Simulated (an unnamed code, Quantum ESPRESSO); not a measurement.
**AgBr (Fm-3m): zone-centre phonons**

Wanted: the vibrations of AgBr (Fm-3m) at Γ, by two programs.

Calculated with Quantum ESPRESSO 7.5; DFT LDA, scalar-relativistic, plane waves, JTH PAW pseudopotentials.

This is a report of a sequence of runs, with most program output left out.

The database entry behind the starting cell differs from later determinations by our own check (about 0.6 % short of the room-temperature cell), so it need not match the best structure at ambient conditions.

## Step 1: The structure

Symmetry: Fm-3m, No. 225, cubic system. The conventional cell has a = 5.740 Å, b = 5.740 Å, c = 5.740 Å, α = 90.00°, β = 90.00°, γ = 90.00°. Nearest to Ag lie 6 Br at 2.87 Å. Nearest to Br lie 6 Ag at 2.87 Å. Farther neighbours and most contacts between anions are not listed.

## Step 2: A first look

Before anything dear is run, a loose run with smearing shows whether this is a metal and how far the cell is from rest.

The input, probe.in:

```
&CONTROL
  calculation = 'scf'
  prefix      = 'x'
  outdir      = './tmp'
  pseudo_dir  = './pseudo'
  tprnfor     = .true.
  tstress     = .true.
  verbosity   = 'high'
/
&SYSTEM
  ibrav       = 0
  nat         = 2
  ntyp        = 2
  ecutwfc     = 40.0
  ecutrho     = 200.0
  occupations = 'smearing'
  smearing    = 'gaussian'
  degauss     = 0.01
/
&ELECTRONS
  conv_thr         = 1.0d-07
  mixing_beta      = 0.7
  electron_maxstep = 100
/
ATOMIC_SPECIES
 Ag    107.8682  Ag.upf
 Br     79.9040  Br.upf
CELL_PARAMETERS angstrom
    -2.870150000    0.000000000    2.870150000
     0.000000000    2.870150000    2.870150000
    -2.870150000    2.870150000    0.000000000
ATOMIC_POSITIONS crystal
 Ag     0.000000000   0.000000000   0.000000000
 Br     0.500000000   0.500000000   0.500000000
K_POINTS automatic
 6 6 6 0 0 0
```

Started as:

```sh
OMP_NUM_THREADS=1 mpirun -n 4 pw.x -nk 4 -in probe.in > probe.out
```

This step gave:

```yaml
volume_per_atom: 23.64 Å³
pressure: -4.162 GPa
gap_on_the_k_mesh: 0.3711 eV
```

A gap of 0.37 eV opens on this mesh, so the crystal is taken as an insulator; the start stands at -4.2 GPa.

## Step 3: Relaxation

Frequencies change by per cents with a per cent of volume, so the structure is first brought to rest at this level of theory.

The input, relax.in:

```
&CONTROL
  calculation   = 'vc-relax'
  prefix        = 'x'
  outdir        = './tmp'
  pseudo_dir    = './pseudo'
  tprnfor       = .true.
  tstress       = .true.
  forc_conv_thr = 2.0d-05
  etot_conv_thr = 1.0d-07
  nstep         = 40
/
&SYSTEM
  ibrav       = 0
  nat         = 2
  ntyp        = 2
  ecutwfc     = 40.0
  ecutrho     = 200.0
  occupations = 'fixed'
  nbnd        = 11
/
&ELECTRONS
  conv_thr         = 1.0d-11
  mixing_beta      = 0.7
  electron_maxstep = 100
/
&IONS
/
&CELL
  press_conv_thr = 0.1
/
ATOMIC_SPECIES
 Ag    107.8682  Ag.upf
 Br     79.9040  Br.upf
CELL_PARAMETERS angstrom
    -2.870150000    0.000000000    2.870150000
     0.000000000    2.870150000    2.870150000
    -2.870150000    2.870150000    0.000000000
ATOMIC_POSITIONS crystal
 Ag     0.000000000   0.000000000   0.000000000
 Br     0.500000000   0.500000000   0.500000000
K_POINTS automatic
 10 10 10 0 0 0
```

Started as:

```sh
OMP_NUM_THREADS=1 mpirun -n 4 pw.x -nk 4 -in relax.in > relax.out
```

Step by step:

```tsv
step	energy less that of the first step (eV)	largest force (eV/Å)	pressure (GPa)	volume (Å³)
1	0.0000	0.0000	-4.21	47.29
2	-0.0236	0.0000	-3.30	46.28
3	-0.0470	0.0000	-1.68	44.80
4	-0.0537	0.0000	0.27	43.35
5	-0.0538	0.0000	-0.02	43.54
6	-0.0538	0.0000	0.00	43.53
7	-0.0531	0.0000	0.03	43.53
```

```tsv
conventional cell, symmetrised	before	after	change
a (Å)	5.740	5.584	-2.7 %
b (Å)	5.740	5.584	-2.7 %
c (Å)	5.740	5.584	-2.7 %
volume (Å³/atom)	23.64	21.77	-7.9 %
```

The relaxed structure:

```
Ag Br
1.0
    -2.79204    0.00000    2.79204
     0.00000    2.79204    2.79204
    -2.79204    2.79204    0.00000
Ag Br
1 1
Direct
  0.00000 0.00000 0.00000
  0.50000 0.50000 0.50000
```

The last row of the table of steps is pw.x's closing run on a basis chosen anew for the final cell, so its energy can jump.

This step gave:

```
volume per atom   : 21.77 Å³
pressure          : 0.033 GPa
gap on the k-mesh : 0.3750 eV
```

The volume changes by -7.9 % from the cell with which this run began.

## Step 4: Ground state

The response is built on this ground state, so it is converged far tighter than an energy would need. With a gap, occupations are fixed, which also allows the response to an electric field.

The input, scf.in:

```
&CONTROL
  calculation = 'scf'
  prefix      = 'x'
  outdir      = './tmp'
  pseudo_dir  = './pseudo'
  tprnfor     = .true.
  tstress     = .true.
/
&SYSTEM
  ibrav       = 0
  nat         = 2
  ntyp        = 2
  ecutwfc     = 40.0
  ecutrho     = 200.0
  occupations = 'fixed'
  nbnd        = 11
/
&ELECTRONS
  conv_thr         = 1.0d-12
  mixing_beta      = 0.7
  electron_maxstep = 100
/
ATOMIC_SPECIES
 Ag    107.8682  Ag.upf
 Br     79.9040  Br.upf
CELL_PARAMETERS angstrom
    -2.792039758    0.000000000    2.792039758
     0.000000000    2.792039758    2.792039758
    -2.792039758    2.792039758    0.000000000
ATOMIC_POSITIONS crystal
 Ag     0.000000000   0.000000000   0.000000000
 Br     0.500000000   0.500000000   0.500000000
K_POINTS automatic
 12 12 12 0 0 0
```

Started as:

```sh
OMP_NUM_THREADS=1 mpirun -n 4 pw.x -nk 4 -in scf.in > scf.out
```

This step gave:

| Item | Value |
| --- | --- |
| pressure | 0.032 GPa |
| gap on the k-mesh | 0.3751 eV |

The cell stands at 0.032 GPa, close enough for phonons.

## Step 5: Zone-centre response

At q = 0 one unit cell holds all displacements; symmetry groups them into irreducible representations that are solved one by one. The response to a field gives ε∞ and the Born charges, which polar modes need.

The input, ph.in:

```
phonons
&INPUTPH
  prefix = 'x'
  outdir = './tmp'
  fildyn = 'g.dyn'
  tr2_ph = 1.0d-18
  epsil  = .true.
/
0.000000000 0.000000000 0.000000000
```

Started as:

```sh
OMP_NUM_THREADS=1 mpirun -n 4 ph.x -nk 4 -in ph.in > ph.out
```

Numbers from this step:

```
miss of the charge sum rule                                       : 1.20e-4 e
largest acoustic frequency at the zone centre before the sum rule : 1.12 cm⁻¹
highest optical zone-centre mode (no LO-TO term)                  : 97.59 cm⁻¹
lowest optical zone-centre mode                                   : 97.59 cm⁻¹
mean high-frequency dielectric constant                           : 6.877
largest Born charge in size (third of the trace)                  : 1.507 e
```

Born charge (rows field, columns displacement), before the sum rule (e), principal values of the symmetric part by kind of site:

```tsv
atom	atoms with these values	low	middle	high	mean
Ag1	1	1.51	1.51	1.51	1.51
Br2	1	-1.51	-1.51	-1.51	-1.51
```

In full for Br2:

```
-1.51  0.00  0.00
 0.00 -1.51  0.00
 0.00  0.00 -1.51
```

High-frequency dielectric tensor:

```
6.88 0.00 0.00
0.00 6.88 0.00
0.00 0.00 6.88
```

The acoustic modes at Γ come out as far as 1.1 cm⁻¹ from zero, where they should vanish, a small numerical error; the Born charges miss their sum rule by 1.2e-4 e, which is good.

## Step 6: Zone-centre analysis

A rigid shift of the crystal must cost nothing, but grids and finite bases break this; the acoustic sum rule is imposed before the matrix is diagonalised again. With Born charges the intensities follow, and the static dielectric tensor.

The input, dynmat.in:

```
&INPUT
  fildyn = 'g.dyn'
  asr    = 'simple'
  fileig = 'dynmat.eig'
  lperm  = .true.
/
```

Started as:

```sh
dynmat.x -in dynmat.in > dynmat.out
```

This step gave:

```yaml
mean_static_dielectric_constant: 12.75
```

Unit eigenvectors of the mass-weighted matrix after the sum rule; no LO-TO term. Modes at Γ, with each element's share of the kinetic energy:

```tsv
mode	frequency (cm⁻¹)	symmetry	Ag %	Br %
1	0.0	acoustic	57	43
2	0.0	acoustic	57	43
3	0.0	acoustic	57	43
4	97.6	T1u	43	57
5	97.6	T1u	43	57
6	97.6	T1u	43	57
```

Displacements in mode 5 (97.6 cm⁻¹), the largest set to 1:
```
Ag1  0.00  0.00 -0.74
Br2  0.00  0.00  1.00
```

Degenerate modes summed, no LO-TO term. Infrared lines, with heights relative to the strongest:

```tsv
position (cm⁻¹)	lines merged	label	IR intensity, relative
98	3	T1u	100
```

Static dielectric tensor (ions relaxed, fixed cell):

```
12.75  0.00  0.00
 0.00 12.75  0.00
 0.00  0.00 12.75
```

The rule moves no optical mode by more than 0.1 cm⁻¹.

## Step 7: Modes along a direction of q (1 0 0)

A longitudinal polar mode sets up a macroscopic field that stiffens it; the term hangs on the direction from which q goes to zero.

The input, dynmat.in:

```
&INPUT
  fildyn = 'g.dyn'
  asr    = 'simple'
  fileig = 'dynmat.eig'
  q(1)   = 1.0
  q(2)   = 0.0
  q(3)   = 0.0
/
```

Started as:

```sh
dynmat.x -in dynmat.in > dynmat.out
```

Read from the output:

```yaml
highest_mode_moved_by_the_lo_to_term: 132.9 cm⁻¹
```

Zone-centre frequencies as printed; negative means imaginary. Modes:

```tsv
mode	frequency (cm⁻¹)
1	0
2	0
3	0
4	97.59
5	97.59
6	132.9
```

The field moves one mode, from 98 to 133 cm⁻¹; the others stay.

## Step 8: The same in the unnamed code

The same cell goes through another code, with its own cutoff. The potentials differ. Its k mesh is centred on Γ.

This step: DFT LDA, scalar-relativistic, plane waves, PseudoDojo norm-conserving pseudopotentials (unnamed code).

The input, input.yaml:

```yaml
crystal:
  lattice:
    - [-2.792039758, 0.0, 2.792039758]
    - [0.0, 2.792039758, 2.792039758]
    - [-2.792039758, 2.792039758, 0.0]
  atoms:
    - { symbol: Ag, position: [0.0, 0.0, 0.0] }
    - { symbol: Br, position: [0.5, 0.5, 0.5] }
kpoints:
  mp_grid: { grid: [12, 12, 12] }
hamiltonian:
  xc: lda
  pseudopotentials: { kind: nc, accuracy: standard }
scf:
  occupations: { method: fixed }
output:
  eigenvalues: true
phonons:
  method: dfpt
  dielectric: true
  rigid_motions: translations
```

Started as:

```sh
dft run input.yaml --threads 4 --pin off --max-ram 8192MiB --backend cpu --events-out ev --progress --plain --runs-dir out
```

Elapsed: 68 s, on 4 threads; peak memory 1.9 GiB; 4.4 min of CPU time.

This step gave:

* gap on the k-mesh: 0.3803 eV
* sum-rule residual before enforcement: 3.21e-4 eV/Å²
* miss of the charge sum rule: 5.67e-4 e
* estimated error of the dielectric tensor: 0.01791
* estimated error of the Born charges: 0.02034 e
* highest optical zone-centre mode (no LO-TO term): 96.73 cm⁻¹
* lowest optical zone-centre mode: 96.73 cm⁻¹
* mean high-frequency dielectric constant: 6.921
* largest Born charge in size (third of the trace): 1.508 e
* mean static dielectric constant: 12.91
* highest mode moved by the LO-TO term: 132.1 cm⁻¹

Transverse modes. Infrared lines, with heights relative to the strongest:

```tsv
position (cm⁻¹)	label	IR intensity ((D/Å)²/amu), degenerate modes summed, relative
97	T1u	100
```

## Step 9: Side by side: QE JTH and the unnamed code, PseudoDojo

Worked out from the results:

```yaml
root_mean_square_difference: 0.86 cm⁻¹
largest_difference: 0.86 cm⁻¹
```

Frequencies side by side, by row:

```tsv
q (reciprocal lattice)	mode	QE JTH (cm⁻¹)	unnamed code, PseudoDojo (cm⁻¹)
0 0 0	1	0	0
0 0 0	2	0	0
0 0 0	3	0	0
0 0 0	4	97.59	96.73
0 0 0	5	97.59	96.73
0 0 0	6	97.59	96.73
```

The two runs side by side. Further quantities:

```tsv
quantity	QE JTH	unnamed code, PseudoDojo
mean ε∞	6.877	6.921
largest Born charge in size (e; the first before, the second after the charge sum rule)	1.507	1.508
```

At the zone centre the largest difference (acoustic modes at Γ apart) is 0.9 % of the highest mode.

## Step 10: Outcome

| Property | Result |
| --- | --- |
| space group after relaxation | Fm-3m |
| volume per atom | 21.8 Å³ |
| gap on the k-mesh | 0.375 eV |
| highest optical zone-centre mode (no LO-TO term) | 97.6 cm⁻¹ |
| highest mode moved by the LO-TO term (probably not converged in the k mesh) | 132.9 cm⁻¹ |
| mean high-frequency dielectric constant (probably not converged in the k mesh) | 6.88 |
| largest Born charge in size (third of the trace) (probably not converged in the k mesh) | 1.51 e |
| mean static dielectric constant (probably not converged in the k mesh) | 12.7 |
| imaginary optical modes at the zone centre (no q mesh in this session) | none |
| largest difference from the unnamed code, PseudoDojo | 0.86 cm⁻¹ |

At the LDA level the optical modes of AgBr (Fm-3m) at the zone centre (no LO-TO term) lie at 98 cm⁻¹. Along the directions run, the highest mode that the macroscopic field moves lies at 133 cm⁻¹. Lattice motion raises the mean dielectric constant from 6.877 to 12.75. ε∞, the Born charges and what follows from them are probably not converged in the k mesh. The Lyddane-Sachs-Teller relation holds: (ωLO/ωTO)² is 1.85 and ε₀/ε∞ is 1.85. QE JTH and the unnamed code, PseudoDojo agree to 0.86 cm⁻¹ (0.9 % of the highest mode compared) on all solved modes but the acoustic ones at Γ, without the LO-TO term. Left out of this account: PBE with JTH PAW, since it is gradient-corrected and no frozen-mode check or second program bears its response out; PBE with PseudoDojo NC, since it is gradient-corrected and no frozen-mode check or second program bears its response out; RPBE with PseudoDojo NC, since it is gradient-corrected and no frozen-mode check or second program bears its response out; revPBE with PseudoDojo stringent NC, since it is gradient-corrected and no frozen-mode check or second program bears its response out. What is said of the levels holds for those shown. These are harmonic frequencies at zero temperature: anharmonic shifts and linewidths and thermal expansion are left out.

[Host names and launcher messages were left out of these logs when they were recorded.]

[Logs are printed without paths, hosts, clocks, repeated set-up lines and the standing remarks that a program may print on its own settings, such as how far it seeks lower states.]

[Hosts, paths, dates, database ids (printed as entryN), source tags and the programs' standing remarks are cut or masked in the printed files.]
